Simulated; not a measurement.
# Charge state −1 of H_O in Al2O3 (R-3c), part 2 of 2

One charge state (−1) of a hydrogen on a lattice site in Al2O3 (R-3c), run in a cell of 80 host atoms with 1 O taken out and 1 H put in.

Plane-wave PAW DFT, PBEsol; relaxation and single points of a defect supercell at fixed charge in a uniform background.

So far: The starting structure; Relaxing the atoms, PBEsol.

## Step 3: Levels and charges at this geometry

Level of this step: plane-wave PAW DFT, PBEsol; single point of a charged defect supercell on the structure relaxed with PBEsol.

Defect states can disperse in a cell of this size, so the energy is taken again at a 2×2×2 shifted mesh, on the relaxed structure. This run also reports how far each state near the gap is spread.

The sampling is now a 2×2×2 shifted mesh.

File qm1.point/input.yaml:

```yaml
crystal:
  checkpoint: "../qm1.relax.run"
  host: checkpoint
total_charge: -1
basis:
  ecutwfc: 420
  xc_grid: 2
hamiltonian:
  xc: pbesol
kpoints:
  mp_grid: { grid: [2, 2, 2], shift: [0.5, 0.5, 0.5] }
scf:
  occupations: { method: fermi_dirac, width: 0.01 }
  max_iter: 60
output:
  forces: true
  eigenvalues: true
  charged_corrections:
    epsilon: [3.3, 3.3, 3.26]
    static_epsilon: [9.72, 9.72, 11.81]
    defect_position: [0.625, 0.278073, 0.471927]
  eigenstates: { localisation: true }
  populations: true
  band_densities: [{ bands: [v1, v1] }, { bands: [c1, c1] }]
  write_density: true
  write_potential: true
  volumetric_format: npy
checkpoint:
  read: "../qm1.relax.run"
  write: "../qm1.point.run"
  compress: false
  write_wavefunctions: false
  write_every: 100000
```

Launch:

```console
$ dft run input.yaml --threads 8 --pin off --max-ram 22609MiB --backend cpu --events-out ev --progress --plain --runs-dir out
```

Numbers of over 12 decimals in the logs are rounded to 6 here.

What it wrote:

```text
[...]
crystal.checkpoint: the structure is that of <dir>, a `relax` run, at its step 14: its result, under pbesol at a charge of -1 e; 80 atoms read, 0 with a starting moment; crystal.structure_sha256 for this input is
[...]
Crystal: 80 atoms, lattice volume = 684.980 Å³
Basis set: ecut = 420 eV, 13367 PW (Γ), exchange–correlation on 144×144×144 points (8 copies of the dense FFT grid, shifted against one another)
Bands: 270, of which v1, the nominal top of the filled ones, is band 190 counted from 1 (189 counted from 0)
Symmetry: 1 space group operations
[...]
k-points: 4 of 8 (time reversal used)
[...]
SCF iter   6: F=-43266.772509 eV  HF=-43266.772509 eV  |F-HF|=1.55e-8  |Δ(HF+E_count)|=   7.87e-7  Δρ=3.97e-6  dr2=9.25e-8  ethr=2.63e-11  ⟨swp⟩=15.8  Hψ=9009  notcnv=0
SCF 1 converged in 6 iterations: F = -43266.772509 eV  dr2 = 9.25e-8
[...]
SCF converged after 6 iterations
Free energy (F): -43266.772509 eV
[...]
Internal energy: -43266.772509 eV  (E = F + TS)
E sigma→0 (E₀):  -43266.772509 eV
Fermi energy:    13.330141 eV
[...]
--- Forces (eV/Å), atoms counted from 1 ---
  atom   1  Al     0.01734708    -0.02518483     0.04046004
  atom   2  Al     0.13248939    -0.08247963     0.07309055
  [... 13 atoms left out ...]
  atom  16  O      0.01471562    -0.11252608     0.00055724
  [... 24 atoms left out ...]
  atom  41  Al     0.01089859    -0.00377936    -0.00463772
  [... 3 atoms left out ...]
  atom  45  O      0.02437810     0.01382167    -0.03466609
  [... 3 atoms left out ...]
  atom  49  H      0.01987304     0.02918383    -0.07920110
  [... 3 atoms left out ...]
  atom  53  Al    -0.13433549     0.06318870     0.10671009
  atom  54  Al    -0.03546463     0.04772381    -0.08001293
  [... 2 atoms left out ...]
  atom  57  O     -0.01767685    -0.01496856     0.03823153
  atom  58  O      0.02805980    -0.00521790     0.05990989
  [... 21 atoms left out ...]
  atom  80  O      0.04661203    -0.01112082     0.02392594
  max |Σ_I F_I| component: 6.19e-5 eV/Å
[...]
F Makov-Payne    = n/a  (the rows are of the electrons' constant alone; dft place-levels tells what screens the charge)
[...]
--- Band table (eV) ---
[...]
[... further k-points left out ...]
--- Löwdin populations: 80 sites ---
  site symbol       q [e]
     0     Al      1.7448
     1     Al      2.2166
  [... 13 atoms left out ...]
    15      O      6.7819
  [... 24 atoms left out ...]
    40     Al      1.8511
  [... 3 atoms left out ...]
    44      O      6.7818
  [... 3 atoms left out ...]
    48      H      1.2249
  [... 3 atoms left out ...]
    52     Al      2.0479
    53     Al      1.8008
  [... 2 atoms left out ...]
    56      O      6.7794
    57      O      6.8022
  [... 21 atoms left out ...]
    79      O      6.7821
  spilling = 0.008280 (of n_electrons = 380.000000)
--- Band densities, each state counted as filled ---
  window                                       electrons  max residual (eV)  cut levels
  bands: [v1, v1]                               2.000000             1.6e-9           0
  bands: [c1, c1]                               2.000000             1.3e-4           0
```

Run time: 35 s. Hardware: 8 threads of Arm Neoverse V2, shared host; peak memory 3.6 GiB.

Under PBEsol at a 2×2×2 shifted mesh the largest force component on this structure is 0.13 eV/Å, so it isn't at rest in these settings.

From eigenstates.tsv, first k-point; energies on the run's zero. The participation number counts the atoms that a state is spread over, of 80; bands count from 0.

```
spin  band  energy (eV)  occupation  participation  largest share on  share
both   184        7.204        2.00           42.4               O59   0.05
both   185        7.247        2.00           37.9               O37   0.06
both   186        7.374        2.00           44.7               O80   0.05
both   187        7.468        2.00           12.9               O18   0.21
both   188        7.609        2.00           13.5               H49   0.18
both   189       12.655        2.00            8.0               Al2   0.24
both   190       13.961        0.00           77.7               Al2   0.02
both   191       14.821        0.00           12.3               H49   0.21
both   192       15.060        0.00           21.0               H49   0.12
both   193       15.510        0.00           59.3               H49   0.06
both   194       16.327        0.00           65.9              Al12   0.03
```

Under PBEsol at the first k-point of a 2×2×2 shifted mesh, the highest filled state is spread over 8 of 80 atoms, and the lowest empty one, 1.31 eV above it, is spread over 78 of 80 atoms.

Löwdin populations of the atoms near the centre, and their excess over far atoms of the same element, which can also hold differences between inequivalent host sites (the log counts sites from 0):

```
atom  distance from the centre (Å)  electrons  excess
 H49                          0.61      1.225       -
 Al2                          1.80      2.217   0.472
Al53                          1.92      2.048   0.303
Al54                          1.96      1.801   0.056
Al41                          2.00      1.851   0.107
 O80                          2.48      6.782  -0.002
 O16                          2.56      6.782  -0.002
 O57                          2.69      6.779  -0.004
```

Smooth density of the highest filled band in the ac plane at fractional y = 0.278, through the centre, with atoms of Al and O and H within 0.45 Å of it.

Ten steps, logarithmic in the rise over the least value, from '_' (0.00 Å⁻³) to '@' (0.30 Å⁻³), each cell a mean:
```
________..________________________..::____________________
________..________________________________________________
__________________________________________________________
__________________________________________________________
__________________________________________________________
__________________________________________________________
______________________....________________________________
__________________..::------::..__________________________
__________________..--==++++++--..__..::..________________
__________....__....::++######**==..::==--::______......__
__________..::..::++====##@@@@%%**----****==..::--..::::..
____::----__..::..++##==**%%@@@@%%**--##%%##++..++==..::..
__..::--==::__....::++++==##@@@@@@##==##@@%%##++::==--__..
____..::..::..__..__..::..++##@@@@%%**--##%%%%##==....____
__________________________::++######**----**##**==::______
____________________________..--++++++==..::==++--..______
________________________________..::----..__..::::....____
______________________________..::..__....________________
__________________________________..______________________
__________________________________________________________
__________________________________..______________________
__________________________________________________________
__________________________________________________________
__________________________________::::____________________
```
Columns run along a (10.3 Å), rows up along c (10.3 Å). Atoms in or near the plane, at fractional coordinates: Al at (0.32, 0.33), O at (0.38, 0.03), O at (0.12, 0.47), Al at (0.33, 0.82), O at (0.12, 0.97), Al at (0.84, 0.32), O at (0.87, 0.03), H at (0.68, 0.47), Al at (0.82, 0.83), O at (0.89, 0.53), O at (0.62, 0.97).

Smooth density of the lowest empty band in the ac plane at fractional y = 0.278, through the centre, with atoms of Al and O and H within 0.45 Å of it.

Ten steps, logarithmic in the rise over the least value, from '_' (0.02 × 1e-2 Å⁻³) to '@' (4.01 × 1e-2 Å⁻³), each cell a mean:
```
--::##@@%%++::--::..====::::--::==%%@@##------::--++==..--
--::::**##**::--==--....__::----::==####==::------..____::
----::..::::..--==------::::------::::--....----------::::
..::::::::::--====--::----::::::::--::..::--------------::
..__..::----====++==--::--::..::::..::----======--------::
....__..::--==========------::::--::..----========--------
::......::------================----::--==----------------
----::..::::--------====++++**####**++======----::--------
----::::..::::::::::--==++**##%%@@@@%%##++==::..::::::::::
......................--++**##%%@@@@@@@@##++::::--::..::::
__..::..______::--::__..==**####%%@@@@@@%%##--::++==::....
__--++++::____..--==::__::++******##%%%%%%**==..==++++--..
..::**##**--____::----....==**##****++++++++--::..--====::
..__::++**==..__..::::....--**########**####**==--::....::
....____..............::::::==**##%%%%%%%%@@%%##====--::..
..__........::----::..::::::..--++####%%@@@@@@%%**======::
..____..::----====--::::--::..__::==**##%%@@@@@@##++====--
........::----======--------::..::..==**####%%%%##**====--
::......::--========----------::::::::==**********++==----
----::::--====--------------------::::--++++++++++====----
----------====--::::::----------------======--------------
::..::----==--::__....::----::....::--====--......::------
....--::::----::..++==::::--::__::::..--==--..==**==::----
::--####**::--::..++##++::----..++##**--::--::--****==::--
```
Columns run along a (10.3 Å), rows up along c (10.3 Å). Atoms in or near the plane, at fractional coordinates: Al at (0.32, 0.33), O at (0.38, 0.03), O at (0.12, 0.47), Al at (0.33, 0.82), O at (0.12, 0.97), Al at (0.84, 0.32), O at (0.87, 0.03), H at (0.68, 0.47), Al at (0.82, 0.83), O at (0.89, 0.53), O at (0.62, 0.97).

Electrostatic potential energy in the ac plane at fractional y = 0.278, through the centre, with atoms of Al and O and H within 0.45 Å of it. With pseudopotentials it is smooth inside the atoms' cores, unlike the true potential.

Ten even steps from '_' (-25 eV) to '@' (14 eV), each cell a mean:
```
%%##::____::##%%%%##::::++%%%%%%==______**%%####++::==##%%
%%%%##::__..****++**####%%%%%%%%%%==..__--**++++**##%%%%%%
@@@@@@@@##**##++======**%%@@@@@@@@@@##**##**======++##%%@@
@@@@@@@@@@@@%%**==++++==**%%@@@@@@@@@@@@@@%%++++**++++##@@
%%%%@@@@@@@@@@%%**++++==++##%%@@@@@@@@@@@@@@##++++====**%%
%%##%%@@@@@@@@@@%%##++==++##%%%%##%%@@@@@@@@@@%%**++++**%%
%%##**##%%@@@@@@@@@@%%####%%%%%%######%%@@@@@@@@@@%%%%%%%%
%%##**++**%%@@@@@@@@@@@@@@@@@@%%##******%%@@@@@@@@@@@@@@@@
@@%%##++++**%%@@@@@@@@@@@@@@@@@@%%**++++**%%@@@@@@@@@@@@@@
@@@@%%##****%%@@@@@@@@@@@@@@@@@@@@%%**++**##%%%%%%@@@@@@@@
@@##++**%%%%%%%%##**%%@@@@@@@@@@@@@@%%####%%%%##::==##%%@@
%%++____--%%%%%%**--==%%%%%%@@@@@@@@%%==##%%@@%%::__::##%%
%%##..____--%%%%##**==##%%%%%%@@@@@@%%::__**%%%%##==--**%%
%%%%##::__..****++++##%%@@@@%%@@@@@@@@%%++********##%%%%%%
@@@@@@@@##**##++==++++**%%@@@@@@@@@@@@@@@@%%**==++++**%%@@
@@@@@@@@@@@@%%**==****==**%%@@@@@@@@@@@@@@@@**++++++==**%%
%%%%@@@@@@@@@@%%**++++==++##%%@@@@@@@@@@@@@@%%**++++==++##
%%####%%@@@@@@@@%%##++++++##%%%%%%%%@@@@@@@@@@%%**++==++##
%%######%%@@@@@@@@@@%%%%%%%%%%%%######%%@@@@@@@@@@%%####%%
%%%%##****##@@@@@@@@@@@@@@@@@@%%##**++##%%@@@@@@@@@@@@@@@@
@@%%##**++**##@@@@@@@@@@@@@@@@@@%%**++++##%%@@@@@@@@@@@@@@
@@@@%%##****##%%@@%%@@@@@@@@@@@@@@%%******%%%%%%%%@@@@@@@@
@@%%++**######%%##--==##%%%%@@%%##**######%%%%++--++%%%%%%
%%++____::##%%%%%%::__::##%%%%%%::__..**%%%%%%++____++%%%%
```
Columns run along a (10.3 Å; values clipped at the 3rd and 97th percentile), rows up along c (10.3 Å). Atoms in or near the plane, at fractional coordinates: Al at (0.32, 0.33), O at (0.38, 0.03), O at (0.12, 0.47), Al at (0.33, 0.82), O at (0.12, 0.97), Al at (0.84, 0.32), O at (0.87, 0.03), H at (0.68, 0.47), Al at (0.82, 0.83), O at (0.89, 0.53), O at (0.62, 0.97).

From the caveats of place-levels on the PBEsol run of this state at a 2×2×2 shifted mesh, each cut to its opening words:

- charge −1: its displacements don't fall off away from the defect: farther atoms stand 0.026 Å off the host's places

## Step 4: Outcome

```yaml
charge: −1
total_moment: none, the run has no spin polarisation
energy_gained_in_the_first_finished_relaxation_of_this_state_as_set_up: 2.93 eV, from the randomly displaced start
largest_displacement_from_the_ideal_sites: 0.61 Å
neighbours_of_h49: Al 1.55, Al 1.68, O 2.20, Al 2.31, Al 2.37, O 2.39, O 2.40 Å
correction_by_place_levels_image_charge_and_alignment_pbesol: 0.32 eV
move_of_h49_off_its_site: 0.61 Å
highest_filled_state_at_the_first_k_point: spread over 8 of 80 atoms
lowest_empty_state_at_the_first_k_point: 1.31 eV above it, spread over 78 of 80 atoms
```

In words: At charge −1 the cell relaxes by 2.93 eV from its start (a figure that depends in part on that start) in its first finished relaxation; after the last one (PBEsol) atoms stand up to 0.61 Å from the ideal sites; at the first k-point the highest filled state is spread over 8 of 80 atoms and the lowest empty one lies 1.31 eV above it. place-levels (PBEsol) holds charge −1 at 0 μB, and puts (0/−1) at 5.94 eV above the valence top, with a gap of 6.03 eV. The energy fell by 2.926 eV from the randomly displaced start; against the sites as typed, H49 ends farthest off, by 0.61 Å, once the mean shift is taken out. H49 ends 0.61 Å from where it was put, so the defect's name tells the start alone. Against a neutral run at the same places, place-levels reads the difference in charge as narrow (1.10 Å where it is widest against the cell, wide from 1.36 Å); the carrier so read can be that of either run. Limits: PBEsol makes the gap too small and tends to spread out bound carriers; force components of up to 0.13 eV/Å remain in a run at the final settings.

[Logs are printed without paths, hosts, clocks, repeated set-up lines and the standing remarks that a program may print on its own settings, such as how far it seeks lower states.]

[Hosts, paths, dates, database ids (printed as entryN), source tags and the programs' standing remarks are cut or masked in the printed files.]

[A defect's name tells the site on which it was built; relaxed atoms can leave that site.]

[For some hosts the program warned that the k-mesh of the response run may be too coarse for force constants and the static dielectric constant; such warnings are not shown here.]
